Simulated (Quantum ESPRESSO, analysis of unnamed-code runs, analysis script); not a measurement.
**Where V_O puts its levels in Al2O3 (R-3c) (Quantum ESPRESSO)**

Aim: transition levels and formation energies of V_O in Al2O3 (R-3c), from a cell of 80 host atoms with 1 O taken out.

Program: Quantum ESPRESSO 7.5. Level of theory: Quantum ESPRESSO plane-wave DFT, PBEsol, GBRV 1.5 PBEsol potentials. Results are calculated unless marked as measured.

## (1) The structure

The cell holds 79 atoms: 32 Al and 47 O. Cell: a = 10.292 Å, b = 10.292 Å, c = 10.292 Å, α = 55.4°, β = 55.4°, γ = 55.4°. It derives from Al2O3 (space group R-3c). Nearest the centre at fractional (0.625, 0.278, 0.472): Al2 at 1.86 Å, Al41 at 1.86 Å, Al52 at 1.98 Å, Al53 at 1.98 Å, O79 at 2.53 Å, O16 at 2.53 Å, O57 at 2.63 Å, O18 at 2.63 Å.

As a file:

```xyz
79
Lattice="4.7800 2.7597 8.6863 -4.7800 2.7597 8.6863 0.0000 -5.5194 8.6863" Properties=species:S:1:pos:R:3 pbc="T T T"
Al    0.0000    0.0000    8.4418
Al    0.0000    0.0000   11.1023
Al    0.0000    0.0000    1.9271
Al    0.0000    0.0000    4.5876
O     0.9281   -1.3799    5.4289
O     1.6590    0.1138    7.6005
O    -1.6590   -0.1138    5.4289
O     0.7310    1.4937    5.4289
O    -0.7310   -1.4937    7.6005
O    -0.9281    1.3799    7.6005
Al    0.0000   -2.7597   12.7850
Al    0.0000   -2.7597   15.4455
Al    0.0000   -2.7597    6.2703
Al    0.0000   -2.7597    8.9307
O     0.9281   -4.1396    9.7721
O     1.6590   -2.6459   11.9436
O    -1.6590   -2.8735    9.7721
O     0.7310   -1.2661    9.7721
O    -0.7310   -4.2534   11.9436
O    -0.9281   -1.3799   11.9436
Al   -2.3900    1.3799   12.7850
Al   -2.3900    1.3799   15.4455
Al   -2.3900    1.3799    6.2703
Al   -2.3900    1.3799    8.9307
O    -1.4619    0.0000    9.7721
O    -0.7310    1.4937   11.9436
O    -4.0490    1.2661    9.7721
O    -1.6590    2.8735    9.7721
O    -3.1210   -0.1138   11.9436
O    -3.3181    2.7597   11.9436
Al   -2.3900   -1.3799   17.1281
Al   -2.3900   -1.3799   19.7886
Al   -2.3900   -1.3799   10.6134
Al   -2.3900   -1.3799   13.2739
O    -1.4619   -2.7597   14.1152
O    -0.7310   -1.2661   16.2868
O    -4.0490   -1.4937   14.1152
O    -1.6590    0.1138   14.1152
O    -3.1210   -2.8735   16.2868
O    -3.3181    0.0000   16.2868
Al    2.3900    1.3799   12.7850
Al    2.3900    1.3799   15.4455
Al    2.3900    1.3799    6.2703
Al    2.3900    1.3799    8.9307
O     3.3181    0.0000    9.7721
O     4.0490    1.4937   11.9436
O     0.7310    1.2661    9.7721
O     3.1210    2.8735    9.7721
O     1.4619    2.7597   11.9436
Al    2.3900   -1.3799   17.1281
Al    2.3900   -1.3799   19.7886
Al    2.3900   -1.3799   10.6134
Al    2.3900   -1.3799   13.2739
O     3.3181   -2.7597   14.1152
O     4.0490   -1.2661   16.2868
O     0.7310   -1.4937   14.1152
O     3.1210    0.1138   14.1152
O     1.6590   -2.8735   16.2868
O     1.4619    0.0000   16.2868
Al    0.0000    2.7597   17.1281
Al    0.0000    2.7597   19.7886
Al    0.0000    2.7597   10.6134
Al    0.0000    2.7597   13.2739
O     0.9281    1.3799   14.1152
O     1.6590    2.8735   16.2868
O    -1.6590    2.6459   14.1152
O     0.7310    4.2534   14.1152
O    -0.7310    1.2661   16.2868
O    -0.9281    4.1396   16.2868
Al    0.0000    0.0000   21.4713
Al    0.0000    0.0000   24.1317
Al    0.0000    0.0000   14.9565
Al    0.0000    0.0000   17.6170
O     0.9281   -1.3799   18.4584
O     1.6590    0.1138   20.6299
O    -1.6590   -0.1138   18.4584
O     0.7310    1.4937   18.4584
O    -0.7310   -1.4937   20.6299
O    -0.9281    1.3799   20.6299
```

Known beforehand: the electronic dielectric constant, (3.30, 3.30, 3.26) along x, y and z, and the static one, (9.71, 9.71, 11.85) along x, y and z, from a response run on this crystal (DFPT, PBEsol, ph.x of Quantum ESPRESSO) at that run's own cell.

The cell's shortest repeat is 9.6 Å.

## (2) Quantum ESPRESSO: the charge states

Each charge needs its own total energy at its own relaxed structure. These runs start from structures relaxed at a lower cutoff in the same cell. A uniform background keeps charged cells neutral.

Method: Quantum ESPRESSO plane-wave DFT, PBEsol, GBRV 1.5 PBEsol potentials. One state in full; the table below says how the others differ.

Contents of pw.in:

```
&CONTROL
  calculation = 'relax'
  prefix = 'pwscf'
  outdir = './tmp'
  pseudo_dir = './pseudo'
  tprnfor = .true.
  disk_io = 'low'
  nstep = 70
  forc_conv_thr = 0.00097
  etot_conv_thr = 0.0001
/
&SYSTEM
  ibrav = 0
  nat = 79
  ntyp = 2
  ecutwfc = 40
  ecutrho = 324
  nbnd = 192
  occupations = 'fixed'
  tot_charge = 2
  nosym = .true.
/
&ELECTRONS
  conv_thr = 8d-08
  electron_maxstep = 100
  mixing_beta = 0.5
/
&IONS
  ion_dynamics = 'bfgs'
/
ATOMIC_SPECIES
Al    26.9815 al_pbesol_v1.uspp.F.UPF
O     15.9990 o_pbesol_v1.2.uspp.F.UPF
CELL_PARAMETERS angstrom
   4.7799813494    2.7597235716    8.6862846280
  -4.7799813494    2.7597235716    8.6862846280
   0.0000000000   -5.5194471434    8.6862846280
ATOMIC_POSITIONS crystal
Al     0.3217824467    0.3212948715    0.3210611801
Al     0.3961030184    0.4465857200    0.4181173530
[... 13 atom lines left out ...]
O      0.4792131199    0.1298311892    0.7644130478
[... 1 atom line left out ...]
O      0.3797599763    0.2254391934    0.5264580046
[... 22 atom lines left out ...]
Al     0.8543914737    0.3315262834    0.3030938179
[... 3 atom lines left out ...]
O      0.7177328662    0.0369945073    0.3782101124
[... 1 atom line left out ...]
O      0.5276508466    0.3756331195    0.2287572126
[... 4 atom lines left out ...]
Al     0.5675127917    0.0554849374    0.5845762140
Al     0.6828859823    0.1650802216    0.6941782453
[... 2 atom lines left out ...]
O      0.5327505693    0.3714798032    0.7125517379
O      0.8706492286    0.2232522367    0.5241867637
[... 6 atom lines left out ...]
O      0.7229326415    0.5210256567    0.3739251927
[... 14 atom lines left out ...]
O      0.7712427335    0.9852687354    0.6198120845
K_POINTS crystal
1
0.25 0.25 0.25 1.0
```

Contents of pp_potential.in:

```
&INPUTPP
  prefix = 'pwscf'
  outdir = './tmp'
  filplot = 'potential.dat'
  plot_num = 11
/
&PLOT
  nfile = 1
  filepp(1) = 'potential.dat'
  iflag = 3
  output_format = 6
  fileout = 'potential.cube'
/
```

The run is started by

```
$ OMP_NUM_THREADS=1 mpirun -n 8 pw.x -in pw.in > pw.out
$ OMP_NUM_THREADS=1 mpirun -n 8 pp.x -in pp_potential.in > pp_potential.out
```

Output:

```text
[shortened: banners, details of potentials and solvers, and blank lines are left out]
     one sub-group per band group will be used
     scalapack distributed-memory algorithm (size of sub-group:  2*  2 procs)
     bravais-lattice index     =            0
     lattice parameter (alat)  =      19.4482  a.u.
     unit-cell volume          =    4639.5269 (a.u.)^3
     number of atoms/cell      =           79
     number of atomic types    =            2
     number of electrons       =       376.00
     number of Kohn-Sham states=          192
     kinetic-energy cutoff     =      40.0000  Ry
     charge density cutoff     =     324.0000  Ry
     scf convergence threshold =      8.0E-08
     mixing beta               =       0.5000
     number of iterations used =            8  plain     mixing
     energy convergence thresh.=      1.0E-04
     force convergence thresh. =      9.7E-04
     Exchange-correlation= SLA  PW   PSX  PSC
                           (   1   4  10   8   0   0   0)
     nstep                     =           70
     crystal axes: (cart. coord. in units of alat)
               a(1) = (   0.464457   0.268155   0.844022 )
               a(2) = (  -0.464457   0.268155   0.844022 )
               a(3) = (   0.000000  -0.536309   0.844022 )
     PseudoPot. # 1 for Al read from file:
     al_pbesol_v1.uspp.F.UPF
     Pseudo is Ultrasoft + core correction, Zval =  3.0
[...]
PseudoPot. # 2 for O  read from file:
     o_pbesol_v1.2.uspp.F.UPF
     Pseudo is Ultrasoft + core correction, Zval =  6.0
[...]
atomic species   valence    mass     pseudopotential
     Al                3.00    26.98150     Al( 1.00)
[...]
k = 0.0000 0.0000 0.2962 ( 19818 PWs)   bands (ev):
   -11.6733 -11.1715 -10.8173 -10.7452 -10.6674 -10.6467 -10.5974 -10.5853
[...]
highest occupied, lowest unoccupied level (ev):     7.3001   11.0064
!    total energy              =   -1740.18060522 Ry
     estimated scf accuracy    <          5.9E-09 Ry
[...]
convergence has been achieved in  10 iterations
     Forces acting on atoms (cartesian axes, Ry/au):
     atom    1 type  1   force =    -0.00008123    0.00003672    0.00001411
[...]
Total force =     0.009471     Total SCF correction =     0.000092
[...]
number of scf cycles    =   1
     number of bfgs steps    =   0
     energy             new  =   -1740.1806052219 Ry
     new trust radius        =       0.0022438410 bohr
[...]
ATOMIC_POSITIONS (crystal)
Al               0.3217794103        0.3213008281        0.3210591198
[...]
Self-consistent Calculation
[...]
k = 0.0000 0.0000 0.2962 ( 19818 PWs)   bands (ev):
   -11.6723 -11.1705 -10.8158 -10.7435 -10.6658 -10.6451 -10.5956 -10.5840
[...]
highest occupied, lowest unoccupied level (ev):     7.2991   11.0001
!    total energy              =   -1740.18072041 Ry
[...]
convergence has been achieved in   6 iterations
     Forces acting on atoms (cartesian axes, Ry/au):
     atom    1 type  1   force =     0.00008964    0.00002617    0.00003796
[...]
Total force =     0.002919     Total SCF correction =     0.000028
[...]
bfgs converged in   3 scf cycles and   2 bfgs steps
[...]
End of BFGS Geometry Optimization
     Final energy             =   -1740.1807204139 Ry
[...]
ATOMIC_POSITIONS (crystal)
Al               0.3217874939        0.3212967153        0.3210630588
[...]
JOB DONE.
```

Wall time 1.7 min (8 MPI ranks of Arm Neoverse V1, shared host); peak memory 2.9 GiB; 14 min of CPU time.

The runs, on 8 MPI ranks of Arm Neoverse V1, shared host:

```csv
charge,moment held (μB),k-points,occupations,outcome,force calls,largest force component (eV/Å),time
+2,no spin,"one point at (¼, ¼, ¼)",fixed,converged,3,0.017,1.7 min
0,no spin,"one point at (¼, ¼, ¼)",fixed,converged,3,0.014,1.8 min
+1,1,"one point at (¼, ¼, ¼)",fixed,converged,3,0.012,3.6 min
```

## (3) Corrections and levels

A charged cell interacts with its periodic copies and the background. The energy of a point charge, screened by the host's static dielectric constant, removes the leading part. The potential at far atoms (Gaussian weight of 0.7 Å), less the host's and less the model's, gives a shift, which enters times the charge.

The host is the defect-free supercell at the same k-points; band edges come from the unit cell, dense mesh. Chemical potentials: Al (fcc) and O (O2 molecule), in the same program.

Quantum ESPRESSO, by state, in eV:

```csv
charge,moment (μB),"energy over the host, electrons at the valence top",point-charge term,shift at far sites,its spread,correction
+2,0,437.642,0.908,-0.204,0.084,0.501
0,0,443.273,0.000,-0.107,0.017,0.000
+1,1,440.440,0.227,-0.157,0.036,0.070
```

Potentials at atomic sites for charge +2, some of the atoms:

```csv
atom,"distance from the model charge, at the starting site (Å)",potential less the host's (eV),point-charge model (eV)
Al2,2.148,-0.567,-0.407
O79,2.428,-0.102,-0.251
O47,2.672,-0.161,-0.215
O46,2.876,-0.129,-0.101
Al63,3.585,-0.040,0.036
O7,3.906,-0.570,0.073
Al32,4.205,-0.120,0.110
Al13,4.343,-0.001,0.109
O8,4.522,-0.124,0.124
O27,4.605,0.002,0.146
O19,4.759,0.025,0.114
O17,4.834,-0.041,0.139
O69,5.062,-0.038,0.151
O68,5.133,-0.010,0.117
Al24,5.297,-0.035,0.182
O75,5.406,-0.171,0.151
```

Levels between the charges obtained, the lowest state of each, in eV from the valence top:

```csv
level,corrected,uncorrected
(+2/+1),2.368,2.798
(+1/0),2.763,2.833
```

Limit set by the element alone; other compounds of these elements are not counted. Chemical potentials from the elements' reference states: Al 0.00 eV, O -5.17 eV. Formation energy by charge state (Al-rich; gap 5.99 eV):

```csv
charge,at valence top (eV),at conduction bottom (eV),correction included (eV)
+2,-3.48,8.50,0.50
+1,-1.11,4.88,0.07
0,1.66,1.66,0.00
```

Fermi level (eV), lowest formation energy (eV) and a bar from the least value:
```
     0.00      -3.48 
     0.54      -2.39 ######
     1.09      -1.30 #############
     1.63      -0.21 ###################
     2.18       0.88 #########################
     2.72       1.61 ##############################
     3.27       1.66 ##############################
     3.81       1.66 ##############################
     4.36       1.66 ##############################
     4.90       1.66 ##############################
     5.44       1.66 ##############################
     5.99       1.66 ##############################
```

Limit set by the element alone; other compounds of these elements are not counted. Chemical potentials from the elements' reference states: O 0.00 eV, Al -7.75 eV. Formation energy by charge state (O-rich; gap 5.99 eV):

```csv
charge,at valence top (eV),at conduction bottom (eV),correction included (eV)
+2,1.69,13.67,0.50
+1,4.06,10.05,0.07
0,6.82,6.82,0.00
```

| Fermi level (eV) | lowest formation energy (eV) |
| --- | --- |
| 0.00 | 1.69 |
| 0.54 | 2.78 |
| 1.09 | 3.87 |
| 1.63 | 4.96 |
| 2.18 | 6.04 |
| 2.72 | 6.78 |
| 3.27 | 6.82 |
| 3.81 | 6.82 |
| 4.36 | 6.82 |
| 4.90 | 6.82 |
| 5.44 | 6.82 |
| 5.99 | 6.82 |

## (4) What came out

| Item | Value |
| --- | --- |
| gap of the host | 5.99 eV |
| level (plus 2/plus 1) | 2.37 eV above the valence top |
| level (plus 1/0) | 2.76 eV above the valence top |
| formation energy at charge plus 2, Fermi level at the valence top, the exchanged atoms from their elements | 1.69 eV |
| formation energy at charge plus 1, Fermi level at the valence top, the exchanged atoms from their elements | 4.06 eV |
| formation energy at charge 0, Fermi level at the valence top, the exchanged atoms from their elements | 6.82 eV |

**Reading.** With Quantum ESPRESSO, V_O has (+2/+1) at 2.37 and (+1/0) at 2.76 eV above the valence top, in a gap of 5.99 eV (charges 0 to +2 were run). The largest correction, 0.501 eV at charge +2, is 0.908 eV from the point charge and -0.408 eV from the shift. The potential shift scatters over the far sites; times the charge that is up to 0.17 eV, a measure of how far the corrections hold. Under Al-rich conditions the lowest formation energy of the charges run is negative for Fermi levels from 0.00 to 1.74 eV. The elemental reference is the O2 molecule, taken at 0 K, with no correction of the binding and no zero-point energy. What this leaves open: one k-point off the zone centre stands for the whole zone; PBEsol makes the gap too small and tends to spread out bound carriers.

[Logs are printed without paths, hosts, clocks, repeated set-up lines and the standing remarks that a program may print on its own settings, such as how far it seeks lower states.]

[Hosts, paths, dates, database ids (printed as entryN), source tags and the programs' standing remarks are cut or masked in the printed files.]

[Where a table of states has a column of steps, it counts the stored structures, which are thinned; the runs took as many ionic steps or more.]

[For some hosts the program warned that the k-mesh of the response run may be too coarse for force constants and the static dielectric constant; such warnings are not shown here.]
